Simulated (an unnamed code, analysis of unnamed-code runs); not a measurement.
## NaCl (Fm-3m): H_Cl, q = −1

How does the lattice of NaCl (Fm-3m) respond to H_Cl at charge −1, and which states lie at the filling edge? The model is a cell of 64 host atoms with 1 Cl taken out and 1 H put in.

Method: plane-wave PAW DFT, PBE; relaxation and single points of a defect supercell at fixed charge in a uniform background, in the unnamed code.

## 1. Starting point

The cell holds 64 atoms: 32 Na, 31 Cl and 1 H. Its edges and angles: a = 11.386 Å, b = 11.386 Å, c = 11.386 Å, α = 90.0°, β = 90.0°, γ = 90.0°. It derives from NaCl (space group Fm-3m). Nearest the centre at fractional (0.250, 0.500, 0.500): H31 at 0.00 Å, Na12 at 2.85 Å, Na25 at 2.85 Å, Na19 at 2.85 Å, Na27 at 2.85 Å, Na28 at 2.85 Å, Na57 at 2.85 Å, Cl21 at 4.03 Å. The cell carries charge −1.

As a file:

```xyz
64
Lattice="11.3863 0.0000 0.0000 0.0000 11.3863 0.0000 0.0000 0.0000 11.3863" Properties=species:S:1:pos:R:3 pbc="T T T"
Na    0.0000    0.0000    0.0000
Na    0.0000    2.8466    2.8466
Na    2.8466    0.0000    2.8466
Na    2.8466    2.8466    0.0000
Cl    0.0000    0.0000    2.8466
Cl    0.0000    2.8466    0.0000
Cl    2.8466    0.0000    0.0000
Cl    2.8466    2.8466    2.8466
Na    0.0000    0.0000    5.6932
Na    0.0000    2.8466    8.5398
Na    2.8466    0.0000    8.5398
Na    2.8466    2.8466    5.6932
Cl    0.0000    0.0000    8.5398
Cl    0.0000    2.8466    5.6932
Cl    2.8466    0.0000    5.6932
Cl    2.8466    2.8466    8.5398
Na    0.0000    5.6932    0.0000
Na    0.0000    8.5398    2.8466
Na    2.8466    5.6932    2.8466
Na    2.8466    8.5398    0.0000
Cl    0.0000    5.6932    2.8466
Cl    0.0000    8.5398    0.0000
Cl    2.8466    5.6932    0.0000
Cl    2.8466    8.5398    2.8466
Na    0.0000    5.6932    5.6932
Na    0.0000    8.5398    8.5398
Na    2.8466    5.6932    8.5398
Na    2.8466    8.5398    5.6932
Cl    0.0000    5.6932    8.5398
Cl    0.0000    8.5398    5.6932
H     2.8466    5.6932    5.6932
Cl    2.8466    8.5398    8.5398
Na    5.6932    0.0000    0.0000
Na    5.6932    2.8466    2.8466
Na    8.5398    0.0000    2.8466
Na    8.5398    2.8466    0.0000
Cl    5.6932    0.0000    2.8466
Cl    5.6932    2.8466    0.0000
Cl    8.5398    0.0000    0.0000
Cl    8.5398    2.8466    2.8466
Na    5.6932    0.0000    5.6932
Na    5.6932    2.8466    8.5398
Na    8.5398    0.0000    8.5398
Na    8.5398    2.8466    5.6932
Cl    5.6932    0.0000    8.5398
Cl    5.6932    2.8466    5.6932
Cl    8.5398    0.0000    5.6932
Cl    8.5398    2.8466    8.5398
Na    5.6932    5.6932    0.0000
Na    5.6932    8.5398    2.8466
Na    8.5398    5.6932    2.8466
Na    8.5398    8.5398    0.0000
Cl    5.6932    5.6932    2.8466
Cl    5.6932    8.5398    0.0000
Cl    8.5398    5.6932    0.0000
Cl    8.5398    8.5398    2.8466
Na    5.6932    5.6932    5.6932
Na    5.6932    8.5398    8.5398
Na    8.5398    5.6932    8.5398
Na    8.5398    8.5398    5.6932
Cl    5.6932    5.6932    8.5398
Cl    5.6932    8.5398    5.6932
Cl    8.5398    5.6932    5.6932
Cl    8.5398    8.5398    8.5398
```

The host's dielectric constants go in as inputs: 2.48 for the electrons alone, 6.54 with the ions, from a response run on this crystal (DFPT, PBE) at that run's own cell.

The cell's shortest repeat is 11.4 Å.

Spin is on, and the cell's moment is fixed at 1 μB.

## 2. Geometry, PBE

Random displacements of about 0.05 Å break the site symmetry at the start, so that the relaxation can reach a distorted minimum if there is one. Forces are taken at the zone centre alone. The cell holds 1 electron more than the neutral one, with a uniform background that keeps it neutral on the whole. The electron count is odd, so at least one spin is unpaired; this run locks the moment at 1 μB.

File qm1_M1.relax_smeared/input.yaml:

```yaml
crystal:
  lattice:
    - [5.69317024, 0.0, 0.0]
    - [0.0, 5.69317024, 0.0]
    - [0.0, 0.0, 5.69317024]
  atoms:
    - { symbol: Na, position: [0.0, 0.0, 0.0] }
    - { symbol: Na, position: [0.0, 0.5, 0.5] }
    - { symbol: Na, position: [0.5, 0.0, 0.5] }
    - { symbol: Na, position: [0.5, 0.5, 0.0] }
    - { symbol: Cl, position: [0.0, 0.0, 0.5] }
    - { symbol: Cl, position: [0.0, 0.5, 0.0] }
    - { symbol: Cl, position: [0.5, 0.0, 0.0] }
    - { symbol: Cl, position: [0.5, 0.5, 0.5] }
  supercell: [2, 2, 2]
  defects: [{ substitution: { at: 30, symbol: H } }]
total_charge: -1
basis:
  ecutwfc: 420
  xc_grid: 2
hamiltonian:
  xc: pbe
kpoints:
  mp_grid: { grid: [1, 1, 1] }
magnetization:
  spin_polarized: true
  initial_magnetization: 1
  spin_locking: { lock_magnetization: hard }
scf:
  occupations: { method: fermi_dirac, width: 0.01 }
  max_iter: 60
output:
  forces: true
  charged_corrections: { epsilon: 2.48, static_epsilon: 6.54 }
relax:
  f_tol: 0.01
  max_steps: 80
  random_displacement: { amplitude: 0.05, seed: 4687 }
checkpoint:
  write: "../qm1_M1.relax_smeared.run"
  compress: false
  write_wavefunctions: true
  write_every: 100000
```

Command:

```bash
> dft run input.yaml --threads 4 --pin off --max-ram 14131MiB --backend cpu --events-out ev --progress --plain --runs-dir out
```

Numbers of over 12 decimals in the logs are rounded to 6 here.

The log of the run:

```text
[... repeated set-up lines and file paths are left out, and long positions are rounded to six places ...]
Engine: dft, aarch64-unknown-linux-gnu
Pseudopotentials: kind: paw
Pseudopotential: Na, paw, valence charge 9, recommended cutoff 420 eV (normal), Na.paw
Pseudopotential: Cl, paw, valence charge 7, recommended cutoff 420 eV (normal), Cl.paw
Pseudopotential: H, paw, valence charge 1, recommended cutoff 420 eV (normal), H.paw
Functional definition: PBE
  parameter kappa = 0.804
  parameter beta = 0.066725
  exchange = pbe_x(kappa = kappa, mu = beta*pi^2/3)
  correlation = pbe_c(beta = beta)
Crystal: 64 atoms, lattice volume = 1476.225 Å³
Basis set: ecut = 420 eV, 28887 PW (Γ), exchange–correlation on 160×160×160 points (8 copies of the dense FFT grid, shifted against one another)
Bands: 318, of which v1, the nominal top of the filled ones, is band 254 counted from 1 (253 counted from 0)
Symmetry: 1 space group operations
k-points: 1
Non-local potential: Na, projectors of the file, l = 0: 3, l = 1: 2, l = 2: 1
Non-local potential: Cl, projectors of the file, l = 0: 2, l = 1: 2, l = 2: 2
Non-local potential: H, projectors of the file, l = 0: 2, l = 1: 1
PAW form: soft (Blöchl's): semilocal exchange-correlation on the pseudo side does not see the compensation charge
PAW one-centre angular grid: Na, 110 points (default); XC on 64 Gauss nodes
PAW one-centre angular grid: Cl, 110 points (default); XC on 64 Gauss nodes
PAW one-centre angular grid: H, 110 points (default); XC on 64 Gauss nodes
Initial density: superposition of atomic densities (chi_scale 0.1, normalization cell, long waves kept (reshape's long-wave potential 0.32 eV rms))
Starting moments: Σ|m| = 1 μB on 64 of 64 sites
Initial wavefunctions: pseudopotential atomic-orbital guess
Functional: x = pbe(κ = 0.804, μ = 0.219515), c = pbe(β = 0.066725)
SCF iter   1: F=—  HF=-81182.608411 eV  |F-HF|=—  |Δ(HF+E_count)|=         —  Δρ=3.38e-2 (↑3.23e-2 ↓3.38e-2)  dr2=6.28e1  dr2_m=1.43e-2  M=1.000 μB ∫|m|=1.000 μB  β_m=0.30  ethr=3.10e-3  ⟨swp⟩=6.0  Hψ=2262  notcnv=0  defer=16
preconditioner: auto → Resta (q_TF=auto, 2.283 Å⁻¹)  ε∞=3.6  [insulator: Δε(μ)=0.590 eV  Ē_g=8.283 eV  σ=0.010 eV  W_gap=1.00  n_scr=304 (ndim 8)  ℏωp=13.3 eV  f_vac=0.000  D(μ)=0.00/eV (n_scr^D=0)  ε∞_Penn≈3.6]
spin=Collinear: Resta preconditioning applied to the charge; magnetization (m = ρ↑ − ρ↓) channel mixes plain (no charge-response kernel on spin).
SCF iter   2: F=—  HF=-81164.420215 eV  |F-HF|=—  |Δ(HF+E_count)|=    1.82e1  Δρ=2.03e-2 (↑1.92e-2 ↓2.03e-2)  dr2=2.56e1  dr2_m=7.21e-3  M=1.000 μB ∫|m|=1.004 μB  β_m=0.53  ethr=3.10e-3  ⟨swp⟩=2.0  Hψ=1185  notcnv=0  defer=119
SCF iter   3: F=—  HF=-81152.986034 eV  |F-HF|=—  |Δ(HF+E_count)|=    1.14e1  Δρ=4.11e-3 (↑3.98e-3 ↓4.11e-3)  dr2=1.49e0  dr2_m=4.40e-4  M=1.000 μB ∫|m|=1.026 μB  β_m=0.76  ethr=3.10e-3  ⟨swp⟩=2.0  Hψ=1185  notcnv=0  defer=119
SCF iter   4: F=—  HF=-81152.432534 eV  |F-HF|=—  |Δ(HF+E_count)|=   5.54e-1  Δρ=6.91e-4 (↑6.91e-4 ↓6.77e-4)  dr2=4.43e-2  dr2_m=1.90e-5  M=1.000 μB ∫|m|=1.034 μB  β_m=0.88  ethr=2.94e-4  ⟨swp⟩=3.5  Hψ=1255  notcnv=0  defer=116
SCF iter   5: F=—  HF=-81152.453323 eV  |F-HF|=—  |Δ(HF+E_count)|=   2.08e-2  Δρ=3.72e-4 (↑3.67e-4 ↓3.72e-4)  dr2=5.29e-3  dr2_m=7.79e-7  M=1.000 μB ∫|m|=1.033 μB  β_m=0.88  ethr=8.73e-6  ⟨swp⟩=2.0  Hψ=1188  notcnv=0  defer=116
SCF iter   6: F=—  HF=-81152.456372 eV  |F-HF|=—  |Δ(HF+E_count)|=   3.05e-3  Δρ=7.76e-5 (↑7.76e-5 ↓7.47e-5)  dr2=5.19e-4  dr2_m=5.86e-8  M=1.000 μB ∫|m|=1.032 μB  β_m=0.91  ethr=1.04e-6  ⟨swp⟩=2.0  Hψ=1036  notcnv=0  defer=116
SCF iter   7: F=—  HF=-81152.457062 eV  |F-HF|=—  |Δ(HF+E_count)|=   6.90e-4  Δρ=1.84e-5 (↑1.81e-5 ↓1.84e-5)  dr2=1.81e-5  dr2_m=1.33e-8  M=1.000 μB ∫|m|=1.031 μB  β_m=0.96  ethr=1.02e-7  ⟨swp⟩=2.0  Hψ=784  notcnv=0  defer=116
SCF iter   8: F=-81152.457108 eV  HF=-81152.457108 eV  |F-HF|=5.02e-8  |Δ(HF+E_count)|=   4.60e-5  Δρ=3.61e-6 (↑3.61e-6 ↓3.59e-6)  dr2=8.77e-7  dr2_m=2.82e-10  M=1.000 μB ∫|m|=1.031 μB  ethr=4.93e-10  ⟨swp⟩=4.0  Hψ=1661  notcnv=0
SCF 1 converged in 8 iterations: F = -81152.457108 eV  dr2 = 8.77e-7
  greatest PAW one-centre occupation: 0.999 electrons in one spin orbital (limit 2), on the Na atom at site 11 (counted from 0), in its partial waves of l = 0
relax step   1: F+E_penalty+E_count = -81152.45710809 eV  Δ(F+E_penalty+E_count) = +0.000e0 eV  max|allowed force component| = 2.019e-1 eV/Å  Δτ_max = 0.0000 Å  (8 SCF iters, dr2 threshold 2.50e-6 eV, accepted)
[... the SCF cycles and remarks between the steps are left out from here to the last step ...]
relax step   2: F+E_penalty+E_count = -81152.63894748 eV  Δ(F+E_penalty+E_count) = -1.818e-1 eV  max|allowed force component| = 8.176e-2 eV/Å  Δτ_max = 0.1254 Å  (6 SCF iters, dr2 threshold 2.55e-6 eV, accepted)
relax step   3: F+E_penalty+E_count = -81152.68404198 eV  Δ(F+E_penalty+E_count) = -4.509e-2 eV  max|allowed force component| = 1.997e-2 eV/Å  Δτ_max = 0.0838 Å  (6 SCF iters, dr2 threshold 4.18e-7 eV, accepted)
SCF iter   1: F=—  HF=-81152.685942 eV  |F-HF|=—  |Δ(HF+E_count)|=         —  Δρ=2.63e-4 (↑2.43e-4 ↓2.63e-4)  dr2=2.61e-3  dr2_m=1.96e-6  M=1.000 μB ∫|m|=1.030 μB  β_m=0.30  ethr=4.34e-6  ⟨swp⟩=5.5  Hψ=1708  notcnv=0  defer=119
SCF iter   2: F=—  HF=-81152.685372 eV  |F-HF|=—  |Δ(HF+E_count)|=   5.70e-4  Δρ=1.87e-4 (↑1.73e-4 ↓1.87e-4)  dr2=1.33e-3  dr2_m=1.00e-6  M=1.000 μB ∫|m|=1.030 μB  β_m=0.65  ethr=5.16e-7  ⟨swp⟩=2.0  Hψ=741  notcnv=0  defer=119
SCF iter   3: F=—  HF=-81152.684735 eV  |F-HF|=—  |Δ(HF+E_count)|=   6.36e-4  Δρ=1.06e-5 (↑1.02e-5 ↓1.06e-5)  dr2=8.65e-6  dr2_m=1.66e-9  M=1.000 μB ∫|m|=1.030 μB  β_m=0.73  ethr=2.62e-7  ⟨swp⟩=2.0  Hψ=1031  notcnv=0  defer=119
SCF iter   4: F=—  HF=-81152.684837 eV  |F-HF|=—  |Δ(HF+E_count)|=   1.01e-4  Δρ=4.14e-6 (↑3.99e-6 ↓4.14e-6)  dr2=1.03e-6  dr2_m=2.72e-10  M=1.000 μB ∫|m|=1.030 μB  β_m=0.86  ethr=1.71e-9  ⟨swp⟩=2.0  Hψ=960  notcnv=0  defer=119
SCF iter   5: F=-81152.684837 eV  HF=-81152.684837 eV  |F-HF|=2.01e-8  |Δ(HF+E_count)|=   2.22e-7  Δρ=5.62e-7 (↑5.60e-7 ↓5.62e-7)  dr2=2.46e-8  dr2_m=6.35e-12  M=1.000 μB ∫|m|=1.030 μB  ethr=1.97e-11  ⟨swp⟩=2.5  Hψ=2106  notcnv=0
SCF 4 converged in 5 iterations: F = -81152.684837 eV  dr2 = 2.46e-8
relax step   4: F+E_penalty+E_count = -81152.68483695 eV  Δ(F+E_penalty+E_count) = -7.950e-4 eV  max|allowed force component| = 2.949e-3 eV/Å  Δτ_max = 0.0158 Å  (5 SCF iters, accepted)
NSCF: frozen V_eff on 1 k-points
the band table was solved once a step of the walk had ended and its energy, with any forces and stress, was formed, with the checks that follow a solve (2520 applications of the Hamiltonian). They found nothing against the state; [...]
SCF converged after 5 iterations
Magnetization: 1.0000 μB (254.0000 up, 253.0000 down)
Absolute magnetization: 1.0310 μB (∫|ρ↑−ρ↓|, with the PAW one-centre terms)
Spin contamination: 0.0001 ħ² per cell (⟨S²⟩ above its minimum at these occupations)
Per-site moments (μB) at R_I (Å): [(0.00783104, 1.173467), (0.0073827, 1.173367), (0.00667134, 1.165697), [... 61 left out ...]
Free energy (F): -81152.684837 eV
Harris-Foulkes:  -81152.684837 eV  (|F-HF|=2.01e-8)
Internal energy: -81152.684837 eV  (E = F + TS)
E sigma→0 (E₀):  -81152.684837 eV
Fermi energy:    5.824819 (↑ 6.545865, ↓ 3.954627) eV
--- Per-component energies (eV) ---
  E_band       = -7657.059650
  E_kinetic    = 8907.079401
  E_local      = -49460.143483  (includes V_loc(G=0)·N_el)
  E_nonlocal   = 4567.859692
  E_hartree    = 17473.957671
  E_xc         = -4610.905528
  E_vxc        = -5440.350993  (∫ρ·V_xc dr)
  E_paw        = -28861.241578  (= ΣΔE_a)
  E_vpaw       = -1179.419175  (= ΣTr[D̂ρ^β])
  E_aug_tail   = 0.000552  (compensation charges beyond the density's cutoff)
  E_ewald      = -29169.291563
  E_smearing   = -0.000000  (= −TS)
  E_closure    = -0.000000  (closes the sum)
  E_deformation_potential = -9.657836  (in the stress; not in F)
  Σ components = -81152.684837   (vs F -81152.684837, Δ=0.00e0)
--- Forces (eV/Å), atoms counted from 1 ---
  atom   1  Na    -0.00010398     0.00021884    -0.00007885
  atom   2  Na    -0.00003471    -0.00012755     0.00001906
  [... 5 atoms left out ...]
  atom   8  Cl     0.00007466    -0.00099144    -0.00089384
  [... 3 atoms left out ...]
  atom  12  Na    -0.00006388     0.00295531    -0.00011068
  [... 3 atoms left out ...]
  atom  16  Cl    -0.00005888    -0.00089167     0.00108871
  [... 2 atoms left out ...]
  atom  19  Na     0.00020497    -0.00016316     0.00214722
  [... 5 atoms left out ...]
  atom  25  Na     0.00231176    -0.00007114     0.00001376
  [... 1 atom left out ...]
  atom  27  Na     0.00007310    -0.00019512    -0.00216729
  atom  28  Na     0.00009391    -0.00173623     0.00013522
  [... 1 atom left out ...]
  atom  30  Cl    -0.00071132     0.00073045     0.00014744
  atom  31  H     -0.00012873    -0.00009097    -0.00006557
  [... 25 atoms left out ...]
  atom  57  Na    -0.00238853     0.00003068     0.00009453
  [... 7 atoms left out ...]
  max |Σ_I F_I| component: 4.22e-4 eV/Å
--- Charged-cell corrections in eV (Makov–Payne, q = -1.000 e, ε = 6.540) ---
  F (periodic)     = -81152.684837  (uncorrected; the corrections below are reported, never added to it)
  E_corr1          = +0.274325  (monopole, q²α_M/2εL)
  F Makov-Payne    = -81152.410512  (F + E_corr1; no measured alignment; for a localised charge, not one spread in a band: unchecked)
  no potential alignment in this run, which stands beside a crystal: run the host's input off dft write-host-input, and read the two finished runs by dft place-levels (neither reads a slab, a wire or a sheet, whose cell leaves a vacuum)
--- Band table (eV) ---
  k-point 0 ↑: bands = ["-48.2560", "-48.2544", "-48.2542", "-48.2540", [... 310 left out ...] "10.3587", "10.4718", "10.4719", "10.4721"]
  k-point 0 ↓: bands = ["-48.2543", "-48.2527", "-48.2525", "-48.2523", [... 310 left out ...] "10.4009", "10.5010", "10.5010", "10.5013"]
--- Relaxed structure (4 steps of the walk, 4 accepted, 0 SCFs on fresh bases) ---
  F+E_penalty+E_count = -81152.68483695 eV   max|allowed force component| = 2.949e-3 eV/Å
  atoms:
    - { symbol: Na, position: [0.000351, 0.000494, 0.000234] }
    - { symbol: Na, position: [-6.387135076288891e-7, 0.250329, 0.250032] }
    [... 5 atoms left out ...]
    - { symbol: Cl, position: [0.250177, 0.252858, 0.252595] }
    [... 3 atoms left out ...]
    - { symbol: Na, position: [0.250197, 0.261008, 0.500234] }
    [... 3 atoms left out ...]
    - { symbol: Cl, position: [0.250189, 0.252860, 0.747857] }
    [... 2 atoms left out ...]
    - { symbol: Na, position: [0.250163, 0.500529, 0.261095] }
    [... 5 atoms left out ...]
    - { symbol: Na, position: [0.011014, 0.500512, 0.500222] }
    [... 1 atom left out ...]
    - { symbol: Na, position: [0.250180, 0.500539, 0.739310] }
    - { symbol: Na, position: [0.250180, 0.739308, 0.500217] }
    [... 1 atom left out ...]
    - { symbol: Cl, position: [0.002496, 0.748159, 0.500219] }
    - { symbol: H, position: [0.250211, 0.500853, 0.500254] }
    [... 25 atoms left out ...]
    - { symbol: Na, position: [0.489315, 0.500503, 0.500232] }
    [... 7 atoms left out ...]
```

It took 63 s on 4 threads of Arm Neoverse V2, shared host; peak memory 2.7 GiB.

Step by step:

| step | energy less that of the first step (eV) | largest force component (eV/Å) |
| --- | --- | --- |
| 1 | 0.0000 | 0.2019 |
| 2 | -0.1818 | 0.0818 |
| 3 | -0.2269 | 0.0200 |
| 4 | -0.2277 | 0.0029 |

The atoms that moved most (Å, from the sites as typed, ahead of the random displacement, the mean shift of all atoms taken out):

```
atom      dx      dy      dz  length
Na28   0.000  -0.127   0.000   0.127
Na27   0.000   0.000  -0.124   0.124
Na57  -0.124   0.000   0.000   0.124
Na19   0.000   0.000   0.124   0.124
Na25   0.123   0.000   0.000   0.123
Na12   0.000   0.120   0.000   0.120
Cl16   0.000   0.027  -0.027   0.038
 Cl8   0.000   0.027   0.027   0.038
```

The largest force component ends at 0.0029 eV/Å, within the tolerance of 0.01 eV/Å. The energy fell by 0.23 eV, counted from the randomly displaced start.

Neighbours of H31 at the end:

```
atom  distance (Å)
Na28         2.715
Na27         2.722
Na57         2.723
Na19         2.723
Na25         2.724
Na12         2.731
Cl62         3.985
Cl32         3.985
Cl30         3.986
Cl24         3.986
Cl61         3.988
Cl53         3.988
Cl29         3.988
Cl21         3.989
Cl16         3.990
Cl46         3.991
```

[end of part 1 of 2]

[Logs are printed without paths, hosts, clocks, repeated set-up lines and the standing remarks that a program may print on its own settings, such as how far it seeks lower states.]

[Hosts, paths, dates, database ids (printed as entryN), source tags and the programs' standing remarks are cut or masked in the printed files.]

[A defect's name tells the site on which it was built; relaxed atoms can leave that site.]

[For some hosts the program warned that the k-mesh of the response run may be too coarse for force constants and the static dielectric constant; such warnings are not shown here.]
